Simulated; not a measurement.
# Monolayer EuBrO: surface electronic structure, part 2 of 4

Aim: the bands that angle-resolved photoemission would see on monolayer EuBrO, and the vacuum level. Spin–orbit coupling is left out of the bands unless a step names it.

DFT, LDA+U, plane-wave PAW, default files, scalar-relativistic.

So far: Starting point; The crystal that the slab is cut from.

### Step 2. The crystal that the slab is cut from (continued)

Maxima picked by a test of local sharpness, so broad peaks and shoulders can be missing; peaks within 0.45 eV of a curve's cut are left out. Valence peaks, by row:

| photon energy (eV) | binding energy (eV) | height (% of the maximum within 13 eV) | main shell | its share (%) |
| --- | --- | --- | --- | --- |
| 21.2 | 5.15 | 12.35 | Eu 4f | 67.14 |
| 21.2 | 3.05 | 77.2 | O 2p | 50.36 |
| 21.2 | 2.3 | 63.64 | Br 4p | 51.31 |
| 21.2 | 1.75 | 70.92 | Br 4p | 50.63 |
| 21.2 | 1 | 100 | Br 4p | 62 |
| 40.8 | 19.8 | 27.55 | Eu 5p | 91.26 |
| 40.8 | 18.1 | 23.37 | Eu 5p | 91.77 |
| 40.8 | 15.25 | 8.032 | O 2s | 53.53 |
| 40.8 | 5.15 | 100 | Eu 4f | 94.3 |
| 40.8 | 3.05 | 93.94 | O 2p | 80.82 |
| 40.8 | 2.35 | 60.75 | O 2p | 76.1 |
| 40.8 | 1.75 | 70.62 | O 2p | 78.76 |
| 40.8 | 1.05 | 86.97 | O 2p | 77.59 |
| 100 | 5.1 | 100 | Eu 4f | 99.32 |
| 100 | 3.1 | 13.71 | O 2p | 70.45 |
| 100 | 2.35 | 9.233 | O 2p | 63.63 |
| 100 | 1.75 | 10.84 | O 2p | 65.22 |
| 100 | 1.05 | 12.98 | O 2p | 66.06 |
| 1487 | 19.8 | 15.29 | Eu 5p | 93.5 |
| 1487 | 18.05 | 12.89 | Eu 5p | 94.64 |
| 1487 | 13.6 | 9.393 | Br 4s | 79.42 |
| 1487 | 5.1 | 100 | Eu 4f | 99.34 |
| 1487 | 3 | 13.89 | Br 4p | 48.24 |
| 1487 | 2.3 | 13.87 | Br 4p | 67.79 |
| 1487 | 1.75 | 15 | Br 4p | 68.91 |
| 1487 | 1 | 21.92 | Br 4p | 81.43 |
| 5415 | 19.8 | 151 | Eu 5p | 97.32 |
| 5415 | 18.05 | 128.7 | Eu 5p | 97.41 |
| 5415 | 13.6 | 85.38 | Br 4s | 87.4 |
| 5415 | 5.1 | 93.92 | Eu 4f | 96.02 |
| 5415 | 3 | 53.98 | Br 4p | 63.95 |
| 5415 | 2.3 | 60.33 | Br 4p | 80.26 |
| 5415 | 1.75 | 63.99 | Br 4p | 83.21 |
| 5415 | 1 | 100 | Br 4p | 91.93 |

The spectra weight each projected shell by its atomic cross section (Dirac–Hartree–Slater) and angular factor, for unpolarised light with the analyser at 45° from the beam. Broadening, on top of any smearing of the DOS itself: a Gaussian of 0.1 eV and a Lorentzian of 0.05 eV plus 0.08 times the binding energy (full widths), Fermi edge at 300 K. Curves are cut 10 eV under the photon energy, above any shell that the free atom's threshold puts out of reach, or at the lower edge of the window: 11.2 eV at 21.2 eV, 22.5 eV at 40.8 eV, 22.5 eV at 100 eV, 22.5 eV at 1486.7 eV and 22.5 eV at 5414.7 eV. Dipole terms alone, which is rough above 3 keV; no background, satellites or final-state effects.

Share of each shell in the spectrum's area (%), by photon energy:

| shell | 21.2 eV | 40.8 eV | 100 eV | 1486.7 eV | 5414.7 eV |
| --- | --- | --- | --- | --- | --- |
| Eu 5p | 0.0 | 23.1 | 4.3 | 26.6 | 57.0 |
| Eu 5d | 11.4 | 4.9 | 0.3 | 3.2 | 2.8 |
| Eu 4f | 3.5 | 21.0 | 70.0 | 44.7 | 8.5 |
| Br 4s | 0.0 | 0.5 | 1.4 | 6.2 | 12.9 |
| Br 4p | 45.1 | 5.7 | 2.5 | 13.8 | 14.9 |
| O 2s | 0.0 | 3.1 | 4.7 | 4.2 | 3.0 |
| O 2p | 39.9 | 41.6 | 16.8 | 1.1 | 0.2 |

Cross sections used, in Mb an electron:

| shell | 21.2 eV | 40.8 eV | 100 eV | 1486.7 eV | 5414.7 eV |
| --- | --- | --- | --- | --- | --- |
| Eu 5p | - | 0.91 | 0.055 | 0.0017 | 1.3e-4 |
| Eu 5d | 2.6 | 0.48 | 0.013 | 5.5e-4 | 1.7e-5 |
| Eu 4f | 0.21 | 0.58 | 0.80 | 0.0022 | 1.5e-5 |
| Br 4s | - | 0.062 | 0.072 | 0.0013 | 9.5e-5 |
| Br 4p | 3.2 | 0.20 | 0.032 | 8.7e-4 | 3.2e-5 |
| O 2s | - | 0.40 | 0.26 | 9.4e-4 | 2.4e-5 |
| O 2p | 2.7 | 1.6 | 0.29 | 6.3e-5 | 4.6e-7 |

At this lattice the functional leaves a pressure of -4.1 GPa, which narrows the bands against the functional's own equilibrium.

### Step 3. Relaxing the atoms

System of this step: EuBrO. The cell holds 6 atoms: 2 Br, 2 Eu and 2 O. Its edges and angles: a = 3.924 Å, b = 3.924 Å, c = 20.450 Å, α = 90.0°, β = 90.0°, γ = 90.0°. It derives from EuBrO. How the cell was made: sheets cut from a layered crystal; 1 sheet. Regions: L1, 1 atom (1 Br); L2, 1 atom (1 Eu); L3, 2 atoms (2 O); in, 1 atom (1 Eu); rest, 1 atom (1 Br). Vacuum lies along c.

Levels and vacuum steps follow bond lengths, so the atoms are relaxed first. A dispersion term is on. Its parameters are those fitted for PBE, a rough choice beside LDA, which binds strongly by itself.

input.yaml

```yaml
crystal:
  lattice:
    - [3.924, 0.0, 0.0]
    - [0.0, 3.924, 0.0]
    - [0.0, 0.0, 20.4502]
  atoms:
    - { symbol: Br, position: [0.5, 0.0, 0.63325542] }
    - { symbol: Eu, position: [0.0, 0.5, 0.556829518], spin: 7.0 }
    - { symbol: O, position: [0.5, 0.5, 0.5] }
    - { symbol: O, position: [0.0, 0.0, 0.5] }
    - { symbol: Eu, position: [0.5, 0.0, 0.443170482], spin: 7.0 }
    - { symbol: Br, position: [0.0, 0.5, 0.36674458] }
magnetization:
  spin_polarized: true
kpoints:
  mp_grid: { grid: [6, 6, 1] }
scf:
  occupations: { method: fermi_dirac, width: 0.02 }
  n_extra_bands: 8
hamiltonian:
  xc: lda
  pseudopotentials: { kind: paw }
  dispersion: d3bj
  hubbard: [{ species: Eu, l: f, u_eff: 6 }]
output:
  forces: true
  write_potential: true
  volumetric_format: []
relax:
  f_tol: 0.03
  max_steps: 45
```

Launch:

```console
$ dft run input.yaml --threads 4 --pin off --max-ram 12288MiB --backend cpu --events-out ev --progress --plain --runs-dir out
```

Numbers of over 12 decimals in the logs are rounded to 6 here.

Log:

```text
[...]
Warning: the engine holds no damping parameters fitted to this dispersion correction and functional, so the run takes those fitted to pbe (hamiltonian.dispersion, under Limitations)
[...]
Crystal: 6 atoms, lattice volume = 314.888 Å³
Basis set: ecut = 420 eV, 6213 PW (Γ)
Bands: 38, of which v1, the nominal top of the filled ones, is band 30 counted from 1 (29 counted from 0)
Symmetry: 16 space group operations
[...]
k-points: 10 of 36
[...]
Starting moments: Σ|m| = 14 μB on 2 of 6 sites
[...]
SCF iter   1: F=—  HF=-23640.141338 eV  |F-HF|=—  |Δ(HF+E_count)|=         —  Δρ=1.68e-1 (↑1.68e-1 ↓1.29e-1)  dr2=4.73e1  dr2_m=5.95e1  M=14.661 μB ∫|m|=14.842 μB  β_m=1.00  ethr=3.10e-3  ⟨swp⟩=7.7  Hψ=3699  notcnv=0
[...]
SCF iter   7: F=—  HF=-23637.053792 eV  |F-HF|=—  |Δ(HF+E_count)|=   3.97e-1  Δρ=6.23e-3 (↑6.23e-3 ↓1.34e-3)  dr2=1.04e-1  dr2_m=3.25e-2  M=12.000 μB ∫|m|=14.016 μB  β_m=0.30  ethr=1.58e-4  ⟨swp⟩=4.7  Hψ=1846  notcnv=0  defer=13
[...]
spin-set hold released at iteration 7 (site moments contracting): the magnetisation degrees of freedom join the quasi-Newton model from the next iteration; the mixer history was flushed
SCF iter   8: F=—  HF=-23637.340412 eV  |F-HF|=—  |Δ(HF+E_count)|=   2.87e-1  Δρ=3.06e-3 (↑3.06e-3 ↓1.55e-3)  dr2=1.36e-2  dr2_m=8.34e-3  M=12.000 μB ∫|m|=14.117 μB  β_m=0.65  ethr=1.58e-4  ⟨swp⟩=5.1  Hψ=1862  notcnv=0  defer=15
[...]
SCF iter  21: F=-23638.866124 eV  HF=-23638.866125 eV  |F-HF|=4.63e-7  |Δ(HF+E_count)|=   8.48e-7  Δρ=5.39e-6 (↑2.91e-6 ↓5.39e-6)  dr2=4.69e-7  dr2_m=9.67e-9  M=12.000 μB ∫|m|=12.378 μB  ethr=6.30e-9  ⟨swp⟩=11.6  Hψ=6878  notcnv=0
SCF 1 converged in 21 iterations: F = -23638.866124 eV  dr2 = 4.69e-7
[...]
relax step   1: F+E_penalty+E_count = -23638.86612419 eV  Δ(F+E_penalty+E_count) = +0.000e0 eV  max|allowed force component| = 5.229e-1 eV/Å  Δτ_max = 0.0000 Å  (21 SCF iters, dr2 threshold 2.25e-5 eV, accepted)
[...]
Starting moments: Σ|m| = 14 μB on 2 of 6 sites; this step starts from the density that it was given
[...]
iter 1 solved again at ethr=6.03e-5 eV; its pass at ethr=3.10e-3 eV (dr2=3.62e-2 eV) is discarded
[...]
SCF iter   6: F=-23638.882003 eV  HF=-23638.882009 eV  |F-HF|=6.02e-6  |Δ(HF+E_count)|=   4.94e-6  Δρ=3.58e-5 (↑3.58e-5 ↓1.25e-5)  dr2=6.41e-6  dr2_m=1.09e-6  M=12.000 μB ∫|m|=12.330 μB  ethr=1.87e-8  ⟨swp⟩=14.6  Hψ=8572  notcnv=0
SCF 2 converged in 6 iterations: F = -23638.882003 eV  dr2 = 6.41e-6
relax step   2: F+E_penalty+E_count = -23638.88200274 eV  Δ(F+E_penalty+E_count) = -1.588e-2 eV  max|allowed force component| = 3.856e-1 eV/Å  Δτ_max = 0.0817 Å  (6 SCF iters, dr2 threshold 1.71e-5 eV, accepted)
SCF iter   1: F=—  HF=-23638.813998 eV  |F-HF|=—  |Δ(HF+E_count)|=         —  Δρ=9.16e-3 (↑7.94e-3 ↓9.16e-3)  dr2=4.76e-3  dr2_m=2.09e-1  M=12.000 μB ∫|m|=12.343 μB  β_m=0.30  ethr=5.82e-5  ⟨swp⟩=5.0  Hψ=2369  notcnv=0  defer=10
[...]
SCF iter   6: F=-23638.892269 eV  HF=-23638.892272 eV  |F-HF|=2.63e-6  |Δ(HF+E_count)|=   4.11e-7  Δρ=2.28e-5 (↑2.28e-5 ↓9.93e-6)  dr2=2.04e-6  dr2_m=4.46e-7  M=12.000 μB ∫|m|=12.346 μB  ethr=9.35e-9  ⟨swp⟩=13.9  Hψ=8170  notcnv=0
SCF 3 converged in 6 iterations: F = -23638.892269 eV  dr2 = 2.04e-6
  Residual-converged pass: ⟨swp⟩=1.2  Hψ=845  notcnv=0  max |occ|·‖R‖ = 7.1e-9 eV (tolerance 1.0e-8 eV)  dr2=2.04e-6  dr2_m=4.46e-7  dr2_onsite=2.06e-6  max |Δocc| = 1.5e-24
relax step   3: F+E_penalty+E_count = -23638.89226910 eV  Δ(F+E_penalty+E_count) = -1.027e-2 eV  max|allowed force component| = 1.481e-2 eV/Å  Δτ_max = 0.0245 Å  (6 SCF iters, dr2 threshold 9.29e-6 eV, accepted)
[...]
SCF iter   3: F=-23638.892271 eV  HF=-23638.892271 eV  |F-HF|=2.22e-8  |Δ(HF+E_count)|=   1.90e-8  Δρ=4.94e-6 (↑4.33e-6 ↓4.94e-6)  dr2=1.01e-8  dr2_m=5.95e-8  M=12.000 μB ∫|m|=12.346 μB  ethr=1.67e-10  ⟨swp⟩=12.2  Hψ=6466  notcnv=0
SCF 4 converged in 3 iterations: F = -23638.892271 eV  dr2 = 1.01e-8
relax step   4: F+E_penalty+E_count = -23638.89227095 eV  Δ(F+E_penalty+E_count) = -1.854e-6 eV  max|allowed force component| = 1.447e-2 eV/Å  Δτ_max = 0.0000 Å  (3 SCF iters, accepted)
NSCF: frozen V_eff on 10 k-points
the band table was solved once a step of the walk had ended and its energy, with any forces and stress, was formed, with the checks that follow a solve (3516 applications of the Hamiltonian). They found nothing against the state; the energy, forces and stress were not computed again (output.eigenvalues in the input reference)
WARN: The output density's exchange-correlation potential varies sharply where the density is thin. Do not read a vacuum level from v_tot or v_xc, or from such a field of the output density. On a cell that repeats whose density bears no net charge and no dipole along the vacuum's axis use v_es (v_loc + v_h of the components); under efield.dipole_correction with no amplitude use v_es + v_field, which holds any externa [...]
SCF converged after 3 iterations
Magnetization: 12.0000 μB (36.0000 up, 24.0000 down)
Absolute magnetization: 12.3457 μB (∫|ρ↑−ρ↓|, with the PAW one-centre terms)
[...]
Per-site moments (μB) at R_I (Å): [(-0.018366, 1.308970), (5.852144, 0.932859), (-0.062357, 0.932859), (-0.062357, 0.932859), (5.852144, 0.932859), (-0.018366, 1.308970)]
Free energy (F): -23638.892271 eV
[...]
Internal energy: -23638.892271 eV  (E = F + TS)
E sigma→0 (E₀):  -23638.892271 eV
Fermi energy:    -1.076714 eV
[...]
--- Forces (eV/Å), atoms counted from 1 ---
  atom   1  Br     0.00000000     0.00000000     0.01446583
  atom   2  Eu     0.00000000     0.00000000    -0.00583665
  atom   3  O     -0.00000000     0.00000000    -0.00000000
  atom   4  O     -0.00000000     0.00000000     0.00000000
  atom   5  Eu    -0.00000000     0.00000000     0.00583665
  atom   6  Br    -0.00000000     0.00000000    -0.01446583
  max |Σ_I F_I| component: 6.06e-28 eV/Å
--- Band table (eV; the first three rows and the last of 20) ---
  k-point 0 ↑: bands = [... 26 lower, -4.4059, -4.3315, -2.7842, -2.6894, -2.6894, -2.1271, -2.1271, -1.6861, ... 4 higher]
  k-point 1 ↑: bands = [... 26 lower, -4.3003, -4.2836, -2.9252, -2.9185, -2.7174, -2.6088, -2.1596, -1.9029, ... 4 higher]
  k-point 2 ↑: bands = [... 26 lower, -4.1431, -4.0398, -3.4772, -3.4216, -3.1719, -2.6410, -2.1384, -1.8885, ... 4 higher]
  k-point 9 ↓: bands = [... 26 lower, 3.7930, 3.7930, 4.0094, 4.0094, 4.2028, 4.2028, 4.2403, 4.2403, ... 4 higher]
Occupation matrices written to <dir>
--- The result so far, ahead of a search for a lower minimum behind the relaxation; the run's own can be another ---
--- Relaxed structure (4 steps of the walk, 4 accepted, 0 SCFs on fresh bases) ---
  F+E_penalty+E_count = -23638.89227095 eV   max|allowed force component| = 1.447e-2 eV/Å
  atoms:
    - { symbol: Br, position: [0.500000, 0, 0.630285] }
    - { symbol: Eu, position: [0, 0.500000, 0.554995] }
    - { symbol: O, position: [0.500000, 0.500000, 0.500000] }
    - { symbol: O, position: [0, 0, 0.500000] }
    - { symbol: Eu, position: [0.500000, 0, 0.445005] }
    - { symbol: Br, position: [0, 0.500000, 0.369715] }
--- Search for a lower minimum behind the relaxation: the rows below count on from the relaxation's ---
SCF iter   1: F=—  HF=-23640.217538 eV  |F-HF|=—  |Δ(HF+E_count)|=         —  Δρ=1.67e-1 (↑1.67e-1 ↓1.29e-1)  dr2=4.73e1  dr2_m=5.94e1  M=14.651 μB ∫|m|=14.825 μB  β_m=1.00  ethr=3.10e-3  ⟨swp⟩=7.7  Hψ=3695  notcnv=0
[...]
SCF iter  23: F=-23638.892271 eV  HF=-23638.892271 eV  |F-HF|=6.18e-11  |Δ(HF+E_count)|=  5.97e-10  Δρ=3.46e-7 (↑2.77e-7 ↓3.46e-7)  dr2=2.47e-10  dr2_m=2.46e-10  M=12.000 μB ∫|m|=12.346 μB  ethr=7.58e-12  ⟨swp⟩=1.3  Hψ=2389  notcnv=0
SCF 1 converged in 23 iterations: F = -23638.892271 eV  dr2 = 2.47e-10
Symmetry: 8 space group operations
[...]
SCF iter   3: F=-23638.892271 eV  HF=-23638.892271 eV  |F-HF|=5.20e-9  |Δ(HF+E_count)|=   2.46e-9  Δρ=3.75e-7 (↑3.75e-7 ↓3.72e-7)  dr2=5.81e-9  dr2_m=4.43e-11  M=12.000 μB ∫|m|=12.346 μB  ethr=1.67e-10  ⟨swp⟩=1.1  Hψ=1837  notcnv=0
k-points: 11 of 36
[...]
SCF iter   3: F=-23638.892271 eV  HF=-23638.892271 eV  |F-HF|=3.65e-9  |Δ(HF+E_count)|=   3.27e-9  Δρ=3.15e-7 (↑3.15e-7 ↓2.86e-7)  dr2=4.06e-9  dr2_m=6.70e-12  M=12.000 μB ∫|m|=12.346 μB  ethr=1.49e-10  ⟨swp⟩=1.1  Hψ=1983  notcnv=0
WARN: a single-point calculation of the run's input, under the relaxation's own `scf.mixing.negative_modes` where the relaxation goes by `scf.lower_state_search: light` itself or types `scf.max_iter`, was made at the relaxed geometry, from the atoms, in 29 SCF iterations in all. It converged -0.0 meV from the relaxation's final energy, with moments (-0.02, 5.85, -0.06, -0.06, 5.85, -0.02 Bohr magnetons, atom by atom) [...]
SCF converged after 3 iterations
Magnetization: 12.0000 μB (36.0000 up, 24.0000 down)
Absolute magnetization: 12.3457 μB (∫|ρ↑−ρ↓|, with the PAW one-centre terms)
[...]
Per-site moments (μB) at R_I (Å): [(-0.018366, 1.308970), (5.852144, 0.932859), (-0.062357, 0.932859), (-0.062357, 0.932859), (5.852144, 0.932859), (-0.018366, 1.308970)]
Free energy (F): -23638.892271 eV
[...]
Internal energy: -23638.892271 eV  (E = F + TS)
E sigma→0 (E₀):  -23638.892271 eV
Fermi energy:    -1.076714 eV
[...]
--- Forces (eV/Å), atoms counted from 1 ---
  atom   1  Br     0.00000000     0.00000000     0.01446583
  atom   2  Eu     0.00000000     0.00000000    -0.00583665
  atom   3  O     -0.00000000     0.00000000    -0.00000000
  atom   4  O     -0.00000000     0.00000000     0.00000000
  atom   5  Eu    -0.00000000     0.00000000     0.00583665
  atom   6  Br    -0.00000000     0.00000000    -0.01446583
  max |Σ_I F_I| component: 6.06e-28 eV/Å
--- Band table (eV; the first three rows and the last of 20) ---
  k-point 0 ↑: bands = [... 26 lower, -4.4059, -4.3315, -2.7842, -2.6894, -2.6894, -2.1271, -2.1271, -1.6861, ... 4 higher]
  k-point 1 ↑: bands = [... 26 lower, -4.3003, -4.2836, -2.9252, -2.9185, -2.7174, -2.6088, -2.1596, -1.9029, ... 4 higher]
  k-point 2 ↑: bands = [... 26 lower, -4.1431, -4.0398, -3.4772, -3.4216, -3.1719, -2.6410, -2.1384, -1.8885, ... 4 higher]
  k-point 9 ↓: bands = [... 26 lower, 3.7930, 3.7930, 4.0094, 4.0094, 4.2028, 4.2028, 4.2403, 4.2403, ... 4 higher]
--- Relaxed structure (4 steps of the walk, 4 accepted, 0 SCFs on fresh bases) ---
  F+E_penalty+E_count = -23638.89227095 eV   max|allowed force component| = 1.447e-2 eV/Å
  atoms:
    - { symbol: Br, position: [0.500000, 0, 0.630285] }
    - { symbol: Eu, position: [0, 0.500000, 0.554995] }
    - { symbol: O, position: [0.500000, 0.500000, 0.500000] }
    - { symbol: O, position: [0, 0, 0.500000] }
    - { symbol: Eu, position: [0.500000, 0, 0.445005] }
    - { symbol: Br, position: [0, 0.500000, 0.369715] }
```

Wall time 89 s (4 threads of Arm Neoverse V1, shared host); peak memory 1.2 GiB.

The steps of the relaxation:

| step | energy less that of the first step (eV) | largest force component (eV/Å) |
| --- | --- | --- |
| 1 | 0.0000 | 0.5229 |
| 2 | -0.0159 | 0.3856 |
| 3 | -0.0261 | 0.0148 |
| 4 | -0.0261 | 0.0145 |
| 4 | -0.0261 | 0.0145 |

The atoms that moved most (Å):

| atom | dx | dy | dz | length |
| --- | --- | --- | --- | --- |
| Br6 | 0.000 | 0.000 | 0.061 | 0.061 |
| Br1 | 0.000 | 0.000 | -0.061 | 0.061 |
| Eu5 | 0.000 | 0.000 | 0.038 | 0.038 |
| Eu2 | 0.000 | 0.000 | -0.038 | 0.038 |

Final coordinates:

```xyz
6
Lattice="3.9240 0.0000 0.0000 0.0000 3.9240 0.0000 0.0000 0.0000 20.4502" Properties=species:S:1:pos:R:3
Br    1.9620    0.0000   12.8895
Eu    0.0000    1.9620   11.3497
O     1.9620    1.9620   10.2251
O     0.0000    0.0000   10.2251
Eu    1.9620    0.0000    9.1005
Br    0.0000    1.9620    7.5607
```

Numbers from this step:

```yaml
free_energy: -23638.8923 eV
fermi_energy: -1.077 eV
absolute_magnetization: 12.35 μB
site_moments: -0.01837, 5.852, -0.06236, -0.06236, 5.852, -0.01837 μB
gap_on_the_k_mesh: 0.9981 eV
ionisation_potential_upper_face: 7.340 eV
upper_vacuum_level_less_the_lowest_empty_level_kohn_sham_affinity: 6.342 eV
ionisation_potential_lower_face: 7.340 eV
```

The relaxation ends 4.4 meV an atom lower, with a largest force component of 0.014 eV/Å.

[end of part 2 of 4]

[Logs are printed without paths, hosts, clocks, repeated set-up lines and the standing remarks that a program may print on its own settings, such as how far it seeks lower states.]

[Hosts, paths, dates, database ids (printed as entryN), source tags and the programs' standing remarks are cut or masked in the printed files.]

[Maps of the electrostatic potential energy from the program leave out the sawtooth potential of an applied field or a dipole correction, so their vacuum need not be flat; work functions include it.]
